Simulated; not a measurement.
# SbP (model structure) sheet: optical absorption, part 2 of 2

Aim: how much light one layer of SbP (model structure) absorbs, and at which energies. The cell was made here by substitution or stacking, whether or not such a phase is known.

DFT, PBE, plane-wave PAW, default files, scalar-relativistic, independent-particle optical response without local fields.

So far: The structure; Relaxation.

## 3. Ground state and bands

The self-consistent density comes first; it also tells whether there is a gap, which decides the occupations and the need for a Drude term.

This step: DFT, PBE, plane-wave PAW, default files, scalar-relativistic, ground state.

input.yaml reads:

```yaml
crystal:
  lattice:
    - [3.736423829, 0.0, 0.0]
    - [1.8682119145, 3.2358379552, 0.0]
    - [0.0, 0.0, 26.4678877104]
  atoms:
    - { symbol: Sb, position: [0.6666666667, 0.6666666667, 0.3556309738] }
    - { symbol: P, position: [0.0, 0.0, 0.3014756023] }
  periodic: [true, true, false]
kpoints:
  mp_grid: { grid: [8, 8, 1] }
  band_path:
    path:
      - [0.0, 0.0, 0.0]
      - [0.0, -0.5, 0.0]
      - [0.33333333, -0.33333333, 0.0]
      - [0.0, 0.0, 0.0]
    npoints: 20
scf:
  occupations: { method: fermi_dirac, width: 0.05 }
  n_extra_bands: 6
hamiltonian:
  xc: pbe
  pseudopotentials: { kind: paw }
output:
  forces: true
  stress: true
  populations: true
  write_bands: true
```

Started as:

```console
dft run input.yaml --threads 4 --pin off --max-ram 8192MiB --backend cpu --events-out ev --progress --plain --runs-dir out
```

Numbers of over 12 decimals in the logs are rounded to 6 here.

Output:

```text
[...]
Crystal: 2 atoms, lattice volume = 320.009 Å³
Basis set: ecut = 420 eV, 6281 PW (Γ), exchange–correlation on 50×50×360 points (8 copies of the dense FFT grid, shifted against one another)
Bands: 16, of which v1, the nominal top of the filled ones, is band 10 counted from 1 (9 counted from 0)
Symmetry: 6 space group operations
[...]
k-points: 10 of 64 (time reversal used)
[...]
SCF iter   1: F=—  HF=-7239.893581 eV  |F-HF|=—  |Δ(HF+E_count)|=         —  Δρ=1.30e-3  dr2=2.55e-2  ethr=1.77e-3  ⟨swp⟩=13.8  Hψ=1661  notcnv=0
[...]
SCF iter   7: F=-7239.891721 eV  HF=-7239.891721 eV  |F-HF|=6.79e-8  |Δ(HF+E_count)|=   6.00e-7  Δρ=4.01e-6  dr2=3.48e-8  ethr=5.00e-10  ⟨swp⟩=17.0  Hψ=1236  notcnv=0
SCF 1 converged in 7 iterations: F = -7239.891721 eV  dr2 = 3.48e-8
[...]
NSCF: frozen V_eff on 61 k-points
SCF converged after 7 iterations
Free energy (F): -7239.891721 eV
[...]
Internal energy: -7239.891721 eV  (E = F + TS)
E sigma→0 (E₀):  -7239.891721 eV
Fermi energy:    -4.726574 eV
[...]
--- Forces (eV/Å), atoms counted from 1 ---
  atom   1  Sb    -0.00000000     0.00000000    -0.01497765
  atom   2  P     -0.00000000    -0.00000000     0.01501185
  max |Σ_I F_I| component: 3.42e-5 eV/Å
--- 2D stress c σ (N/m, compression-positive) ---
       -0.031551       0.000000       0.000000
        0.000000      -0.031551       0.000000
        0.000000       0.000000       0.000000
  P = ½ c Tr σ = -0.0316 N/m
--- Band table (eV; the first three rows and the last of 10) ---
  k-point 0: bands = [... 6 lower, -11.7086, -5.9067, -5.5967, -5.5967, -3.2785, -1.9189, -1.9189, -0.8604, ... 2 higher]
  k-point 1: bands = [... 6 lower, -11.6622, -6.9155, -5.9522, -5.8207, -2.8551, -1.8181, -1.5613, -0.5917, ... 2 higher]
  k-point 2: bands = [... 6 lower, -11.7883, -8.4529, -6.5954, -5.7597, -3.6583, -1.3570, -1.1221, -0.0271, ... 2 higher]
  k-point 9: bands = [... 6 lower, -13.7308, -9.3889, -7.5629, -6.8625, -3.4435, -1.5782, -0.8585, 1.5497, ... 2 higher]
  the weakly bound empty levels are not read free of the cell's end (no_gap_told)
--- Löwdin populations: 2 sites ---
  site symbol       q [e]
     0     Sb     14.6813
     1      P      5.2084
  spilling = 0.005515 (of n_electrons = 20.000000)
```

Elapsed: 1.9 s, on 4 threads of AMD EPYC 9R45, shared host; peak memory 0.62 GiB; 7.1 s of CPU time.

Numbers from this step:

| Property | Result |
| --- | --- |
| free energy | -7239.8917 eV |
| Fermi energy | -4.727 eV |
| gap by band count | 1.781 eV |
| electrons | 20 |
| symmetry operations | 6 |
| gap on the path | 1.745 eV |
| least direct gap on the path | 2.044 eV |

There is a gap, 1.75 eV on the path, so no carriers' term is needed. The cell is left with forces up to 0.02 eV/Å after its relaxation.

The electronic bands at the labelled points (eV, zero at the Fermi level; v1 is the highest filled band, c1 the lowest empty one):

```tsv
point	v4	v3	v2	v1	c1	c2	c3	c4
Γ	-6.98	-1.18	-0.87	-0.87	1.45	2.81	2.81	3.87
halfway	-7.06	-3.73	-1.87	-1.03	1.07	3.37	3.60	4.70
M	-8.77	-3.78	-2.53	-2.08	1.07	2.38	3.64	5.11
halfway	-8.84	-4.21	-2.98	-2.06	1.62	2.93	3.28	5.53
K	-9.17	-4.84	-2.63	-2.29	1.11	3.24	4.08	6.84
halfway	-7.20	-3.73	-2.84	-1.02	1.92	2.78	3.75	4.96
Γ	-6.98	-1.18	-0.87	-0.87	1.45	2.81	2.81	3.87
```

The electronic bands as a text plot (rows in eV, shown from -8.9 to 5.1 only):

```
    4.8 |+++++++  ++++                               ++++ +++++++
    4.2 |  +++++++                     +++++++++++       ++++++
    3.6 |++     +++++++++++++++++   +++           ++++++++++   ++
    3.0 |++++++++   ++++         ++++++++++++++      +++    +++++
    2.5 |  ++           +++++++++++            ++++++   +++++++
    1.9 |  +++++                 +++           ++++++++++++++++
    1.3 |++     ++++       ++++++   +++++++++++                ++
    0.7 |           +++++++
    0.1 |
   -0.5 |
   -1.0 |**************                          ****************
   -1.6 |   ** *****   ****                  ****        *** *
   -2.2 |     *     *************************          ** ***
   -2.8 |      **          ******************        **  *
   -3.4 |        **                          ******** ***
   -3.9 |          *****************            ******
   -4.5 |                           ****   *****
   -5.1 |                               ***
   -5.7 |
   -6.3 |
   -6.8 |***********                                  ***********
   -7.4 |           ***                           ****
   -8.0 |              ***                      **
   -8.6 |                 **********        ****
         Γ                   M           K                      Γ
```

## 4. Spectrum

With the density converged, the vertical transitions are summed over the zone.

This step: DFT, PBE, plane-wave PAW, default files, scalar-relativistic, independent-particle optical response without local fields.

input.yaml, the sections that differ from step 3:

```yaml
kpoints:
  mp_grid: { grid: [8, 8, 1] }
scf:
  occupations: { method: fixed }
output:
  optics:
    e_range: [0, 10]
    de: 0.05
    sigma: 0.1
    nscf_kmesh: { grid: [15, 15, 1] }
    bands: { spectra_wanted_up_to: 10 }
# crystal, hamiltonian: as in step 3
```

Output:

```text
[...]
Crystal: 2 atoms, lattice volume = 320.009 Å³
Basis set: ecut = 420 eV, 6281 PW (Γ)
Bands: 14, of which v1, the nominal top of the filled ones, is band 10 counted from 1 (9 counted from 0)
Symmetry: 6 space group operations
[...]
k-points: 10 of 64 (time reversal used)
[...]
SCF iter   1: F=—  HF=-7239.892734 eV  |F-HF|=—  |Δ(HF+E_count)|=         —  Δρ=1.36e-3  dr2=3.07e-2  ethr=1.77e-3  ⟨swp⟩=8.1  Hψ=933  notcnv=0  defer=18
[...]
SCF iter  11: F=-7239.891708 eV  HF=-7239.891708 eV  |F-HF|=2.09e-11  |Δ(HF+E_count)|=  6.91e-11  Δρ=1.58e-8  dr2=4.38e-12  ethr=1.00e-12  ⟨swp⟩=15.6  Hψ=996  notcnv=0
SCF 1 converged in 11 iterations: F = -7239.891708 eV  dr2 = 4.38e-12
[...]
output.optics: what the bands over the 36 summed would add to eps1, eps2 and the energy-loss function is held between a lower and an upper bound (8 Lanczos steps). eps1, eps2 and their loss function (loss_summed_bands) are given on every row as the summed bands alone make them. Along an axis, on a row where the two bounds hold the loss function to about 1 % of the greater of itself and 0.5 % of |1/eps|, its cell (loss_completed) is given, with the completed eps1 and eps2 that it is formed of (a cell that is left empty reads nan in the table and null in the record). The two bounds hold it so along every axis on all 201 rows up to 10.000 eV. [rest of the remark cut]
SCF converged after 11 iterations
Free energy (F): -7239.891708 eV
[...]
Internal energy: -7239.891708 eV  (E = F + TS)
E sigma→0 (E₀):  -7239.891708 eV
Fermi energy:    -5.596655 eV
[...]
--- Band table (eV; the first three rows and the last of 10) ---
  k-point 0: bands = [... 6 lower, -11.7086, -5.9067, -5.5967, -5.5967, -3.2785, -1.9189, -1.9189, -0.8579]
  k-point 1: bands = [... 6 lower, -11.6622, -6.9155, -5.9522, -5.8207, -2.8551, -1.8180 (-1.8180°), -1.5613, -0.5893]
  k-point 2: bands = [... 6 lower, -11.7883, -8.4529, -6.5954, -5.7597, -3.6583, -1.3569 (-1.3568°), -1.1220, -0.0249]
  k-point 9: bands = [... 6 lower, -13.7308, -9.3889, -7.5628, -6.8625, -3.4435, -1.5782, -0.8584, 1.5497]
  ° read free of the cell's end (the report's vacuum.weakly_bound_levels)
```

Run time: 8.5 s. Hardware: 4 threads; peak memory 1.1 GiB; 33 s of CPU time.

Read-outs, printed or worked out from the files:

| Property | Result |
| --- | --- |
| static polarisability along x | 4.906 Å |
| onset (0.5 % absorbance, or the direct gap if higher) | 2.056 eV |
| strongest absorbance peak | 3.250 eV |
| peak absorbance | 24.42 % |
| least direct gap on the mesh | 2.056 eV |
| bands summed | 36 |
| spectra valid up to | 14.10 eV |
| program's estimate of the k-sum error in Im epsilon | 0.06 % |
| electrons in the f-sum | 10.36 |

The absorbance of the free sheet, E ∥ x or y has structure finer than the step of the table below, so its rows give means over 0.5 eV, whole bins alone (the curve runs from 0 to 10 eV). Peaks (eV: height): 3.25: 24.4, 4.30: 16.8, 5.25: 13.6.

The absorbance of the free sheet, E ∥ x or y by photon energy; means over each step:

```tsv
photon energy (eV)	absorbance of the free sheet, E ∥ x or y (%)
1.5	0
2.0	1.71
2.5	6.45
3.0	18.4
3.5	19.8
4.0	14.7
4.5	13.4
5.0	11.8
5.5	9.80
6.0	5.08
6.5	4.00
7.0	4.78
7.5	4.68
8.0	3.41
8.5	2.91
9.0	3.15
9.5	3.89
```

Table of Im polarisability per area, E ∥ x or y by photon energy; read off at these points:

```tsv
photon energy (eV)	Im polarisability per area, E ∥ x or y (Å)
1.50	0
2.00	0.882
2.50	4.54
3.00	14.7
3.10	16.9
3.50	9.86
4.00	6.30
4.30	7.45
4.50	4.84
5.00	4.36
5.50	2.99
6.00	1.52
6.50	0.994
7.00	0.977
7.50	0.856
8.00	0.649
8.50	0.531
9.00	0.491
9.50	0.664
10.00	0.517
```

Table of Re polarisability per area, E ∥ x or y by photon energy:

photon energy (eV), Re polarisability per area, E ∥ x or y (Å) and a bar from the least value:
```
     0.00        4.9 ################
     0.25        4.9 ################
     0.50        5.0 #################
     0.75        5.2 #################
     1.00        5.4 #################
     1.25        5.8 ##################
     1.50        6.3 ###################
     1.75        7.2 ####################
     2.00        9.5 #########################
     2.25        9.2 ########################
     2.50        8.7 #######################
     2.75       10.5 ###########################
     3.00       12.3 ##############################
     3.25        1.9 ###########
     3.50       -2.2 ###
     3.75       -2.5 ###
     4.00       -2.9 ##
     4.25       -1.5 ####
     4.50       -3.2 #
     4.75       -3.2 #
     5.00       -2.0 ###
     5.25       -3.2 #
     5.50       -3.9 
     5.75       -3.6 #
     6.00       -2.8 ##
     6.25       -2.4 ###
     6.50       -2.0 ####
     6.75       -1.7 ####
     7.00       -1.3 #####
     7.25       -1.7 ####
     7.50       -1.6 ####
     7.75       -1.6 ####
     8.00       -1.4 #####
     8.25       -1.2 #####
     8.50       -1.2 #####
     8.75       -1.0 #####
     9.00       -0.9 ######
     9.25       -0.8 ######
     9.50       -1.1 #####
     9.75       -1.0 #####
    10.00       -0.9 #####
```

## 5. Static response with local fields

Perturbation theory gives the static response with local fields and the functional's kernel, and it needs no empty bands.

This step: DFT, PBE, plane-wave PAW, default files, scalar-relativistic, static field response by perturbation theory with local fields.

Changes to input.yaml since step 4:

```diff
@@ -16,8 +16,2 @@
   pseudopotentials: { kind: paw }
-output:
-  optics:
-    e_range: [0, 10]
-    de: 0.05
-    sigma: 0.1
-    nscf_kmesh: { grid: [15, 15, 1] }
-    bands: { spectra_wanted_up_to: 10 }
+dielectric: {}
```

Output:

```text
[...]
Crystal: 2 atoms, lattice volume = 320.009 Å³
Basis set: ecut = 420 eV, 6281 PW (Γ), exchange–correlation on 50×50×360 points (8 copies of the dense FFT grid, shifted against one another)
Bands: 14, of which v1, the nominal top of the filled ones, is band 10 counted from 1 (9 counted from 0)
Symmetry: 6 space group operations
k-points: 21 of 64 (irreducible under 2 space group operations, time reversal used)
[...]
SCF iter   1: F=—  HF=-7239.892840 eV  |F-HF|=—  |Δ(HF+E_count)|=         —  Δρ=1.36e-3  dr2=3.07e-2  ethr=1.77e-3  ⟨swp⟩=8.2  Hψ=1960  notcnv=0  defer=37
[...]
SCF iter  10: F=-7239.891721 eV  HF=-7239.891721 eV  |F-HF|=1.36e-10  |Δ(HF+E_count)|=  3.76e-10  Δρ=4.40e-8  dr2=8.78e-12  ethr=1.00e-12  ⟨swp⟩=16.5  Hψ=2204  notcnv=0
SCF 1 converged in 10 iterations: F = -7239.891721 eV  dr2 = 8.78e-12
[...]
DFPT response loops at Γ: preconditioner auto → none (the input reference at scf.mixing.eps_inf says where Resta's filter doesn't serve); β = 0.50; Broyden in place of MSR1
── the response to a field inside a basis, on 12×12×1 k-points: an SCF that follows is theirs, and a resumed run solves both again ──
Bands: 11, of which v1, the nominal top of the filled ones, is band 10 counted from 1 (9 counted from 0)
k-points: 42 of 144 (irreducible under 2 space group operations, time reversal used)
[...]
Eigensolver: Dense (42 Hₖ)
SCF iter   1: F=—  HF=-7239.893694 eV  |F-HF|=—  |Δ(HF+E_count)|=         —  Δρ=5.81e-5  dr2=1.30e-5  ethr=1.00e-1
[...]
SCF iter   5: F=-7239.893694 eV  HF=-7239.893694 eV  |F-HF|=8.79e-10  |Δ(HF+E_count)|=   3.82e-8  Δρ=1.06e-6  dr2=2.29e-9  ethr=5.07e-10
SCF 1 converged in 5 iterations: F = -7239.893694 eV  dr2 = 2.29e-9
[...]
SCF converged after 10 iterations
Free energy (F): -7239.891721 eV
[...]
Internal energy: -7239.891721 eV  (E = F + TS)
E sigma→0 (E₀):  -7239.891721 eV
Fermi energy:    -5.596702 eV
[...]
--- Band table (eV; the first three rows and the last of 21) ---
  k-point 0: bands = [... 6 lower, -11.7087, -5.9067, -5.5967, -5.5967, -3.2786, -1.9189, -1.9189, -0.8591]
  k-point 1: bands = [... 6 lower, -11.6623, -6.9156, -5.9523, -5.8208, -2.8552, -1.8181 (-1.8181°), -1.5613, -0.5903]
  k-point 2: bands = [... 6 lower, -11.7884, -8.4529, -6.5955, -5.7597, -3.6584, -1.3570 (-1.3570°), -1.1221, -0.0261]
  k-point 20: bands = [... 6 lower, -13.0384, -8.9582, -8.1244, -6.3181, -3.0716, -2.0517, -0.6955, 1.2757]
  ° read free of the cell's end (the report's vacuum.weakly_bound_levels)
--- Dielectric response (ions clamped): 3 representative field directions + reference, inside a basis on a mesh of 144 k-points (Σ response iterations 15) ---
  ε∞ (high-frequency dielectric tensor):
        3.131570     0.000000     0.000000
        0.000000     3.131570     0.000000
        0.000000     0.000000     1.155636
  α∞ (the layer's polarisability for a field applied outside it; Å, Gaussian; ε∞ is over the cell's 26.468 Å):
        4.489615     0.000000     0.000000
        0.000000     4.489615     0.000000
        0.000000     0.000000     0.327808
  Born effective charges Z* (e; rows j = field, columns β = displacement):
    site 0:
         1.40046    0.00000    0.00000
         0.00000    1.40046    0.00000
         0.00000   -0.00000    0.03968
    site 1:
        -1.40046   -0.00000   -0.00000
        -0.00000   -1.40046   -0.00000
        -0.00000    0.00000   -0.03968
  Z* charge neutrality: 5.628e-3 e pre-enforcement
  solved inside a basis spanned on kpoints, on 12×12×1 k-points, its susceptibility summed on 16×16×1: ε∞ is read to err by 1.1e-2, Z* by 2.0e-2 e (field_mesh: kpoints solves on kpoints); Z* is corrected for what the basis lacks
```

Run time: 13 s. Hardware: 4 threads; peak memory 0.97 GiB.

Read-outs, printed or worked out from the files:

* static polarisability along x: 4.490 Å

Polarisability per area with local fields (Å):

```
4.49 0.00 0.00
0.00 4.49 0.00
0.00 0.00 0.33
```

Diagonal elements. Born, by row:

```tsv
atom	Z*xx (e)	Z*yy (e)	Z*zz (e)
Sb1	1.4	1.4	0.04
P2	-1.4	-1.4	-0.04
```

The principal values of the polarisability per area with local fields are 0.33, 4.49 and 4.49 Å.

## 6. Outcome

- gap on the path: 1.75 eV
- least direct gap on the path: 2.04 eV
- static polarisability along x: 4.91 Å
- onset (0.5 % absorbance, or the direct gap if higher): 2.06 eV
- strongest absorbance peak: 3.25 eV
- peak absorbance: 24.4 %
- static polarisability along x (static response with local fields): 4.49 Å

At this level (PBE, independent particles) the SbP sheet has a static in-plane polarisability of 4.91 Å (4.49 Å with local fields) and absorbs 4.5 % of green light at normal incidence. The gap is indirect (1.75 eV), so absorption without phonons can begin only at the direct gap of 2.04 eV. Lines 0.1 eV wide carry a tail of absorption under the direct gap, past the threshold already at 1.96 eV. In the base run the highest peak of the absorbance is 24.4 % of normally incident light, at 3.25 eV (E ∥ x, up to 10 eV). With local fields and the functional's kernel the static response is 4.49 against 4.91 for independent particles (-8 %). In the base spectrum excitons and phonon-assisted transitions are missing, and so are local fields; PBE gaps are as a rule too small, which pulls the onset down and the polarisability up. In the base run ε includes the program's bounded estimate of what the bands above those summed add. Spin-orbit coupling is left out although heavy atoms are present. In the base run the cell is 26.5 Å high, and the in-plane polarisability is (ε − 1) times that height over 4π; a run in another cell uses its own height.

[Logs are printed without paths, hosts, clocks, repeated set-up lines and the standing remarks that a program may print on its own settings, such as how far it seeks lower states.]

[Hosts, paths, dates, database ids (printed as entryN), source tags and the programs' standing remarks are cut or masked in the printed files.]
